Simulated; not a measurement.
## LaSi2Ru3: which magnetic order is lowest

Aim: find out whether LaSi2Ru3 carries moments, and which collinear order costs least.

Program: an electronic-structure code. Level of theory: PBE; plane-wave spin-polarised DFT, collinear, default PAW files, self-consistent single point. Results are calculated unless marked as measured.

**1. The structure**

The structure is hexagonal, space group P6_3/m (No. 176). Conventional cell: a = 5.676 Å, b = 5.676 Å, c = 7.120 Å, α = 90.00°, β = 90.00°, γ = 120.00°. La has 6 Si at 3.28 Å and 12 Ru at 3.28 to 3.42 Å and 2 La at 3.56 Å nearest. Si has 6 Ru at 2.39 to 2.45 Å and 3 La at 3.28 Å and 3 Si at 3.28 Å nearest. Nearest to Ru lie 4 Si at 2.39 to 2.45 Å and 4 Ru at 2.76 to 2.93 Å and 4 La at 3.28 to 3.42 Å. Farther neighbours are not listed.

**2. Run 1 (ferro ++++++)**

The first start has every moment pointing the same way.

Input file input.yaml:

```yaml
crystal:
  lattice:
    - [5.676, 0.0, 0.0]
    - [-2.838, 4.9155601919, 0.0]
    - [0.0, 0.0, 7.12]
  atoms:
    - { symbol: La, position: [0.0, 0.0, 0.0] }
    - { symbol: La, position: [0.0, 0.0, 0.5] }
    - { symbol: Si, position: [0.3333333333, 0.6666666667, 0.0] }
    - { symbol: Si, position: [0.6666666667, 0.3333333333, 0.5] }
    - { symbol: Si, position: [0.6666666667, 0.3333333333, 0.0] }
    - { symbol: Si, position: [0.3333333333, 0.6666666667, 0.5] }
    - { symbol: Ru, position: [0.48, 0.99, 0.25], spin: 1.5 }
    - { symbol: Ru, position: [0.49, 0.48, 0.75], spin: 1.5 }
    - { symbol: Ru, position: [0.01, 0.49, 0.25], spin: 1.5 }
    - { symbol: Ru, position: [0.52, 0.01, 0.75], spin: 1.5 }
    - { symbol: Ru, position: [0.51, 0.52, 0.25], spin: 1.5 }
    - { symbol: Ru, position: [0.99, 0.51, 0.75], spin: 1.5 }
magnetization:
  spin_polarized: true
kpoints:
  mp_grid: { grid: [10, 10, 6] }
hamiltonian:
  xc: pbe
scf:
  occupations: { method: fermi_dirac, width: 0.1 }
  lower_state_search: "off"
checkpoint:
  write: ground.run
  compress: false
  write_wavefunctions: false
  write_every: 100000
output:
  write_density: true
  write_potential: true
  elf: true
  volumetric_format: npy
```

Run with:

```sh
$ dft run input.yaml --threads 4 --pin off --max-ram 15360MiB --backend cpu --events-out ev --progress --plain --runs-dir out
```

Numbers of over 12 decimals in the logs are rounded to 6 here.

The program printed:

```text
Engine: dft, aarch64-unknown-linux-gnu
Pseudopotentials: kind: paw
Pseudopotential: La, paw, valence charge 11, recommended cutoff 420 eV (normal), La.paw
Pseudopotential: Si, paw, valence charge 4, recommended cutoff 420 eV (normal), Si.paw
Pseudopotential: Ru, paw, valence charge 16, recommended cutoff 420 eV (normal), Ru.paw
Functional definition: PBE
  parameter kappa = 0.804
  parameter beta = 0.066725
  exchange = pbe_x(kappa = kappa, mu = beta*pi^2/3)
  correlation = pbe_c(beta = beta)
Crystal: 12 atoms, lattice volume = 198.653 Å³
Basis set: ecut = 420 eV, 3899 PW (Γ)
Bands: 86, of which v1, the nominal top of the filled ones, is band 67 counted from 1 (66 counted from 0)
Symmetry: 12 space group operations
Space group: P63/m (ITA 176), of the structure as read, at distance tolerance 5.8e-5 Å
Magnetic group: BNS 176.143 (UNI 1373), of the structure as read, at distance tolerance 5.8e-5 Å
k-points: 72 of 600
Non-local potential: La, projectors of the file, l = 0: 3, l = 1: 2, l = 2: 2, l = 3: 3
Non-local potential: Si, projectors of the file, l = 0: 2, l = 1: 2, l = 2: 2
Non-local potential: Ru, projectors of the file, l = 0: 3, l = 1: 2, l = 2: 2, l = 3: 1
PAW form: soft (Blöchl's): semilocal exchange-correlation on the pseudo side does not see the compensation charge
PAW one-centre angular grid: La, 590 points (default); XC on 64 Gauss nodes
PAW one-centre angular grid: Si, 110 points (default); XC on 64 Gauss nodes
PAW one-centre angular grid: Ru, 590 points (default); XC on 64 Gauss nodes
Initial density: superposition of atomic densities (chi_scale 0.1, normalization cell, long waves kept (reshape's long-wave potential 0.00 eV rms))
Starting moments: Σ|m| = 9 μB on 6 of 12 sites
Initial wavefunctions: pseudopotential atomic-orbital guess
Functional: x = pbe(κ = 0.804, μ = 0.219515), c = pbe(β = 0.066725)
SCF iter   1: F=—  HF=-50338.651680 eV  |F-HF|=—  |Δ(HF+E_count)|=         —  Δρ=1.42e-1 (↑1.42e-1 ↓8.25e-2)  dr2=2.01e2  dr2_m=3.18e0  M=3.472 μB ∫|m|=4.495 μB  β_m=0.30  ethr=3.10e-3  ⟨swp⟩=5.5  Hψ=40929  notcnv=0
preconditioner: auto → Kerker (q_TF=auto, 2.555 Å⁻¹)  [metal: Δε(μ)=0.005 eV  Ē_g=6.320 eV  σ=0.100 eV  W_gap=0.01  n_scr=52 (ndim 8)  ℏωp=23.9 eV  f_vac=0.000  D(μ)=16.27/eV (n_scr^D=212)]
spin=Collinear: Kerker preconditioning applied to the charge; magnetization (m = ρ↑ − ρ↓) channel mixes plain (no charge-response kernel on spin).
SCF iter   2: F=—  HF=-50323.277849 eV  |F-HF|=—  |Δ(HF+E_count)|=    1.54e1  Δρ=4.82e-2 (↑4.82e-2 ↓3.11e-2)  dr2=4.09e0  dr2_m=1.94e0  M=2.682 μB ∫|m|=3.492 μB  β_m=0.30  ethr=3.10e-3  ⟨swp⟩=7.8  Hψ=36310  notcnv=0  defer=21
SCF iter   3: F=—  HF=-50322.908080 eV  |F-HF|=—  |Δ(HF+E_count)|=   3.70e-1  Δρ=3.15e-2 (↑3.15e-2 ↓2.87e-2)  dr2=1.36e0  dr2_m=1.23e0  M=2.216 μB ∫|m|=2.971 μB  β_m=0.30  ethr=3.05e-3  ⟨swp⟩=3.6  Hψ=18202  notcnv=0  defer=514
SCF iter   4: F=—  HF=-50322.777344 eV  |F-HF|=—  |Δ(HF+E_count)|=   1.31e-1  Δρ=2.37e-2 (↑1.90e-2 ↓2.37e-2)  dr2=3.36e-1  dr2_m=7.63e-1  M=1.880 μB ∫|m|=2.592 μB  β_m=0.30  ethr=1.02e-3  ⟨swp⟩=5.3  Hψ=28313  notcnv=0  defer=554
SCF iter   5: F=—  HF=-50322.829858 eV  |F-HF|=—  |Δ(HF+E_count)|=   5.25e-2  Δρ=1.69e-2 (↑1.69e-2 ↓1.51e-2)  dr2=6.00e-2  dr2_m=4.55e-1  M=1.698 μB ∫|m|=2.356 μB  β_m=0.30  ethr=2.51e-4  ⟨swp⟩=7.0  Hψ=30554  notcnv=0  defer=517
SCF iter   6: F=—  HF=-50322.898569 eV  |F-HF|=—  |Δ(HF+E_count)|=   6.87e-2  Δρ=1.30e-2 (↑1.30e-2 ↓1.27e-2)  dr2=1.47e-2  dr2_m=2.98e-1  M=1.474 μB ∫|m|=2.074 μB  β_m=0.30  ethr=4.48e-5  ⟨swp⟩=7.4  Hψ=28280  notcnv=0  defer=195
SCF iter   7: F=—  HF=-50322.945184 eV  |F-HF|=—  |Δ(HF+E_count)|=   4.66e-2  Δρ=1.05e-2 (↑1.05e-2 ↓1.03e-2)  dr2=8.47e-4  dr2_m=1.98e-1  M=1.291 μB ∫|m|=1.831 μB  β_m=0.30  ethr=1.09e-5  ⟨swp⟩=4.6  Hψ=27499  notcnv=0  defer=71
Mixer restart at iter 7: flushing history
spin-set hold released at iteration 7 (site moments contracting): the magnetisation degrees of freedom join the quasi-Newton model from the next iteration; the mixer history was flushed
SCF iter   8: F=—  HF=-50322.977738 eV  |F-HF|=—  |Δ(HF+E_count)|=   3.26e-2  Δρ=8.58e-3 (↑8.55e-3 ↓8.58e-3)  dr2=7.53e-4  dr2_m=1.33e-1  M=1.134 μB ∫|m|=1.621 μB  β_m=0.48  ethr=6.32e-7  ⟨swp⟩=2.6  Hψ=23606  notcnv=0  defer=46
SCF iter   9: F=—  HF=-50323.048083 eV  |F-HF|=—  |Δ(HF+E_count)|=   7.03e-2  Δρ=3.24e-3 (↑3.24e-3 ↓2.81e-3)  dr2=7.61e-4  dr2_m=1.66e-2  M=0.555 μB ∫|m|=0.821 μB  β_m=0.82  ethr=5.62e-7  ⟨swp⟩=3.2  Hψ=29102  notcnv=0  defer=48
SCF iter  10: F=—  HF=-50323.064274 eV  |F-HF|=—  |Δ(HF+E_count)|=   1.62e-2  Δρ=1.28e-3 (↑7.23e-4 ↓1.28e-3)  dr2=2.08e-3  dr2_m=1.65e-3  M=0.201 μB ∫|m|=0.303 μB  β_m=0.91  ethr=5.62e-7  ⟨swp⟩=3.1  Hψ=26750  notcnv=0  defer=49
SCF iter  11: F=—  HF=-50323.066589 eV  |F-HF|=—  |Δ(HF+E_count)|=   2.31e-3  Δρ=6.15e-4 (↑6.15e-4 ↓2.87e-4)  dr2=9.45e-4  dr2_m=2.87e-4  M=0.080 μB ∫|m|=0.116 μB  β_m=0.95  ethr=5.62e-7  ⟨swp⟩=2.6  Hψ=23772  notcnv=0  defer=46
SCF iter  12: F=—  HF=-50323.066938 eV  |F-HF|=—  |Δ(HF+E_count)|=   3.49e-4  Δρ=8.34e-5 (↑7.65e-5 ↓8.34e-5)  dr2=1.73e-5  dr2_m=9.07e-6  M=0.006 μB ∫|m|=0.010 μB  β_m=0.98  ethr=5.62e-7  ⟨swp⟩=2.1  Hψ=21569  notcnv=0  defer=43
SCF iter  13: F=—  HF=-50323.067224 eV  |F-HF|=—  |Δ(HF+E_count)|=   2.86e-4  Δρ=1.34e-5 (↑1.34e-5 ↓1.14e-5)  dr2=1.35e-7  dr2_m=2.30e-7  M=-0.000 μB ∫|m|=0.001 μB  β_m=0.99  ethr=1.29e-8  ⟨swp⟩=2.0  Hψ=22388  notcnv=0  defer=47
iter 14 did not close the SCF: its close was put off for a magnetic moment that had not settled (scf_convergence_deferred on its scf_iter line)
SCF iter  14: F=-50323.067224 eV  HF=-50323.067224 eV  |F-HF|=3.93e-10  |Δ(HF+E_count)|=   2.63e-7  Δρ=2.28e-6 (↑2.05e-6 ↓2.28e-6)  dr2=1.22e-8  dr2_m=5.67e-9  M=-0.000 μB ∫|m|=0.000 μB  β_m=0.99  ethr=7.46e-11  ⟨swp⟩=10.1  Hψ=52866  notcnv=0
iter 15 did not close the SCF: its close was put off for a magnetic moment that had not settled (scf_convergence_deferred on its scf_iter line)
SCF iter  15: F=-50323.067224 eV  HF=-50323.067224 eV  |F-HF|=2.62e-10  |Δ(HF+E_count)|=   9.34e-9  Δρ=3.86e-7 (↑3.86e-7 ↓3.43e-7)  dr2=1.98e-10  dr2_m=1.69e-10  M=0.000 μB ∫|m|=0.000 μB  β_m=1.00  ethr=9.11e-12  ⟨swp⟩=2.0  Hψ=33416  notcnv=0
SCF iter  16: F=-50323.067224 eV  HF=-50323.067224 eV  |F-HF|=1.46e-11  |Δ(HF+E_count)|=  3.78e-10  Δρ=9.40e-8 (↑9.40e-8 ↓7.23e-8)  dr2=2.88e-11  dr2_m=7.21e-12  M=0.000 μB ∫|m|=0.000 μB  ethr=1.00e-12  ⟨swp⟩=1.7  Hψ=32966  notcnv=0
WARN: the starting moments were not kept: the SCF closed with an absolute magnetisation of 1.3e-5 μB, where they sum to 9 μB in size (6 sites). That is at most 0.1 of that sum. Measured as dr2_m measures the in/out step, that magnetisation stands 9.1e-12 eV from none, at or under the dr2_threshold of 1.0e-7 eV: it is no larger than a step whose dr2_m would equal this threshold. The system may hold no moment; this SCF [...]
SCF 1 converged in 16 iterations: F = -50323.067224 eV  dr2 = 2.88e-11
  greatest PAW one-centre occupation: 0.998 electrons in one spin orbital (limit 2), on the Ru atom at site 11 (counted from 0), in its partial waves of l = 0
SCF converged after 16 iterations
Magnetization: 0.0000 μB (67.0000 up, 67.0000 down)
Absolute magnetization: 0.0000 μB (∫|ρ↑−ρ↓|, with the PAW one-centre terms)
Spin contamination: 0.0000 ħ² per cell (⟨S²⟩ above its minimum at these occupations)
Per-site moments (μB) at R_I (Å): [(7.304160711632445e-8, 1.351779), (7.304160711365117e-8, 1.351779), (-1.696344187620808e-7, 0.984980), (-1.696344187132554e-7, 0.984980), (-1.6963441871008612e-7, 0.984980), (-1.696344187649537e-7, 0.984980), (1.266956725298528e-6, 0.984980), (1.2669567249596026e-6, 0.984980), (1.2669567252371853e-6, 0.984980), (1.266956725307958e-6, 0.984980), (1.2669567249893578e-6, 0.984980), (1.2669567252128926e-6, 0.984980)]
Free energy (F): -50323.067224 eV
Harris-Foulkes:  -50323.067224 eV  (|F-HF|=1.46e-11)
Internal energy: -50322.747504 eV  (E = F + TS)
E sigma→0 (E₀):  -50322.907364 eV
Entropy (-TS):   -0.319721 eV (-26.643 meV/atom)
Fermi energy:    16.309693 eV
--- Per-component energies (eV) ---
  E_band       = -727.206518
  E_kinetic    = 3664.939848
  E_local      = -11802.631750  (includes V_loc(G=0)·N_el)
  E_nonlocal   = 2361.606075
  E_hartree    = 4228.640497
  E_xc         = -1653.951132
  E_vxc        = -1932.341836  (∫ρ·V_xc dr)
  E_paw        = -33654.478156  (= ΣΔE_a)
  E_vpaw       = -1476.059309  (= ΣTr[D̂ρ^β])
  E_aug_tail   = -0.000991  (compensation charges beyond the density's cutoff)
  E_ewald      = -13466.871894
  E_smearing   = -0.319721  (= −TS)
  E_closure    = 0.000000  (closes the sum)
  Σ components = -50323.067224   (vs F -50323.067224, Δ=0.00e0)
--- Band table (eV; the first three rows and the last of 144) ---
  k-point 0 ↑: bands = [... 63 lower, 15.8601, 16.2028, 16.2028, 16.2412, 16.2412, 16.3523, 16.6746, 16.6746, ... 15 higher]
  k-point 1 ↑: bands = [... 63 lower, 15.8818, 16.2925, 16.2925, 16.3072, 16.4828, 16.4828, 16.7761, 16.8160, ... 15 higher]
  k-point 2 ↑: bands = [... 63 lower, 15.9226, 16.1937, 16.3569, 16.5253, 16.5253, 16.7885, 16.7885, 17.3210, ... 15 higher]
  k-point 71 ↓: bands = [... 63 lower, 15.5695, 15.6068, 15.6068, 16.6983, 16.6983, 17.8100, 17.8100, 18.1029, ... 15 higher]
```

Wall time 72 s (4 threads of Arm Neoverse V2, shared host); peak memory 1.8 GiB.

The site moment vanishes on all atoms.

The run ends non-magnetic by the rule used here (no moment over 0.15 μB; the largest is 0.000).

Valence density in the ac plane at fractional y = 0.000, with atoms of La and Ru within 0.2 Å of it. It is the smooth field of the valence electrons, not physical close to the nuclei.

Ten steps, logarithmic in the rise over the least value, from '_' (0.08 × 1e0 e/Å³) to '@' (9.83 × 1e0 e/Å³), each cell a mean:
```
++**++--......::::......::==++**
**++==::....::------::....--++++
====::....::==******==::..::--==
....____..--**%%@@%%**--........
________..--##@@@@@@##--..______
________..--##@@@@@@##--..______
--::......::++##%%##++::....::--
++++--......::======::....::==++
****++::......::::::......==++**
++**++--..__..........__::==**++
++**++--......::::....__..==++**
**++==::....::----::......--++++
====::....--++****++--......--==
........::==##@@@@##==::..__....
______..::++%%@@@@%%++::..______
______..::++%%@@@@%%++::..______
--::......--**####**--......::--
++++--::..::--====--::....::==++
****++--....::::::::..__..==++**
++**++--..............__::==**++
```
Columns run along a (5.7 Å), rows up along c (7.1 Å). Atoms in or near the plane, at fractional coordinates: La at (0.00, 0.00), La at (0.00, 0.50), Ru at (0.48, 0.25), Ru at (0.52, 0.75).

ELF in the ac plane at fractional y = 0.000, with atoms of La and Ru within 0.2 Å of it. It is the smooth field of the valence electrons, not physical close to the nuclei.

Ten even steps from '0' (0.03) to '9' (0.81), each cell a mean:
```
2795023333312894
8983122222221599
8741233454332268
2111335777633112
0012337636733200
0012336767633200
6421234666432135
9962122233321489
5894123222312797
0596113443312892
2795123333212894
8983122222211599
8742234554321258
2112347777432112
0013357447533200
0012347667533100
6422235665332135
9972233332221489
5894123223211797
0596123443212892
```
Columns run along a (5.7 Å), rows up along c (7.1 Å). Atoms in or near the plane, at fractional coordinates: La at (0.00, 0.00), La at (0.00, 0.50), Ru at (0.48, 0.25), Ru at (0.52, 0.75).

**3. Start 2: antiferro +++−−−**

Now an order with opposed moments, at the same cutoff and smearing.

input.yaml, the sections that differ from step 2:

```yaml
crystal:
  lattice:
    - [5.676, 0.0, 0.0]
    - [-2.838, 4.9155601919, 0.0]
    - [0.0, 0.0, 7.12]
  atoms:
    - { symbol: La, position: [0.0, 0.0, 0.0] }
    - { symbol: La, position: [0.0, 0.0, 0.5] }
    - { symbol: Si, position: [0.3333333333, 0.6666666667, 0.0] }
    - { symbol: Si, position: [0.6666666667, 0.3333333333, 0.5] }
    - { symbol: Si, position: [0.6666666667, 0.3333333333, 0.0] }
    - { symbol: Si, position: [0.3333333333, 0.6666666667, 0.5] }
    - { symbol: Ru, position: [0.48, 0.99, 0.25], spin: 1.5 }
    - { symbol: Ru, position: [0.49, 0.48, 0.75], spin: 1.5 }
    - { symbol: Ru, position: [0.01, 0.49, 0.25], spin: 1.5 }
    - { symbol: Ru, position: [0.52, 0.01, 0.75], spin: -1.5 }
    - { symbol: Ru, position: [0.51, 0.52, 0.25], spin: -1.5 }
    - { symbol: Ru, position: [0.99, 0.51, 0.75], spin: -1.5 }
# magnetization, kpoints, hamiltonian, scf, checkpoint: as in step 2
# output: removed
```

The program printed:

```text
[...]
Crystal: 12 atoms, lattice volume = 198.653 Å³
Basis set: ecut = 420 eV, 3899 PW (Γ)
Bands: 86, of which v1, the nominal top of the filled ones, is band 67 counted from 1 (66 counted from 0)
Symmetry: 2 space group operations
[...]
k-points: 208 of 600 (time reversal used)
[...]
Starting moments: Σ|m| = 9 μB on 6 of 12 sites
Starting magnetic order: antiferromagnet; an inversion exchanges its spin sublattices: spin-degenerate at every k-point
[...]
SCF iter   1: F=—  HF=-50338.604906 eV  |F-HF|=—  |Δ(HF+E_count)|=         —  Δρ=1.17e-1 (↑1.17e-1 ↓1.17e-1)  dr2=2.04e2  dr2_m=3.47e0  M=-0.000 μB ∫|m|=3.792 μB  β_m=0.30  ethr=3.10e-3  ⟨swp⟩=5.6  Hψ=122196  notcnv=0
[...]
SCF iter  19: F=-50323.067224 eV  HF=-50323.067224 eV  |F-HF|=9.11e-9  |Δ(HF+E_count)|=   5.29e-9  Δρ=9.06e-7 (↑8.02e-7 ↓9.06e-7)  dr2=9.91e-9  dr2_m=1.31e-10  M=-0.000 μB ∫|m|=0.000 μB  ethr=6.63e-11  ⟨swp⟩=1.2  Hψ=73412  notcnv=0
[...]
SCF 1 converged in 19 iterations: F = -50323.067224 eV  dr2 = 9.91e-9
[...]
SCF converged after 19 iterations
Magnetization: -0.0000 μB (67.0000 up, 67.0000 down)
Absolute magnetization: 0.0000 μB (∫|ρ↑−ρ↓|, with the PAW one-centre terms)
[...]
Per-site moments (μB) at R_I (Å): [(9.423858513170383e-9, 1.351779), (9.423858549430259e-9, 1.351779), (3.3120984464323104e-8, 0.984980), (-2.3732522798302383e-10, 0.984980), (-2.3732527281757483e-10, 0.984980), (3.3120984480240004e-8, 0.984980), (4.916510969154237e-6, 0.984980), (-3.704449824093595e-6, 0.984980), (4.884371715642132e-6, 0.984980), (-5.046262168239241e-6, 0.984980), (3.496872707485253e-6, 0.984980), (-5.020048401259513e-6, 0.984980)]
Free energy (F): -50323.067224 eV
[...]
Internal energy: -50322.747504 eV  (E = F + TS)
E sigma→0 (E₀):  -50322.907364 eV
Entropy (-TS):   -0.319720 eV (-26.643 meV/atom)
Fermi energy:    16.309691 eV
[...]
```

It took 5.5 min on 4 threads; peak memory 4.2 GiB.

The site moment vanishes on all atoms.

The run ends non-magnetic by the rule used here (no moment over 0.15 μB; the largest is 0.000).

**4. What came out**

```yaml
lowest_state_found: non-magnetic
starts_that_kept_a_moment: 0 of 2
```

None of the 2 starts keeps a moment, so these runs find no magnetism at this level; orders in larger cells may still exist. The runs' energies spread over under 0.001 meV an atom.

Caveats: Only free energies at a smearing of 0.1 eV are compared; with states at the Fermi level the differences shift at zero width. Only the starts of this study were tried, which is no proof of the ground state: further patterns and wavevectors are not in the ranking. The cell is a database entry; whether it is the phase that this substance takes at low temperature was not checked, so the results belong to this structure alone. The program's own search for lower states was off in the run that this rests on.

[Logs and program files are shortened in this print: banners, set-up blocks, solver, clock and traceback lines can be left out without a mark of their own.]

[Logs are printed without paths, hosts, clocks, repeated set-up lines and the standing remarks that a program may print on its own settings, such as how far it seeks lower states.]

[Hosts, paths, dates, database ids (printed as entryN), source tags and the programs' standing remarks are cut or masked in the printed files.]

[Where a cell is said to come from a database of computed structures, the database is the Materials Project.]
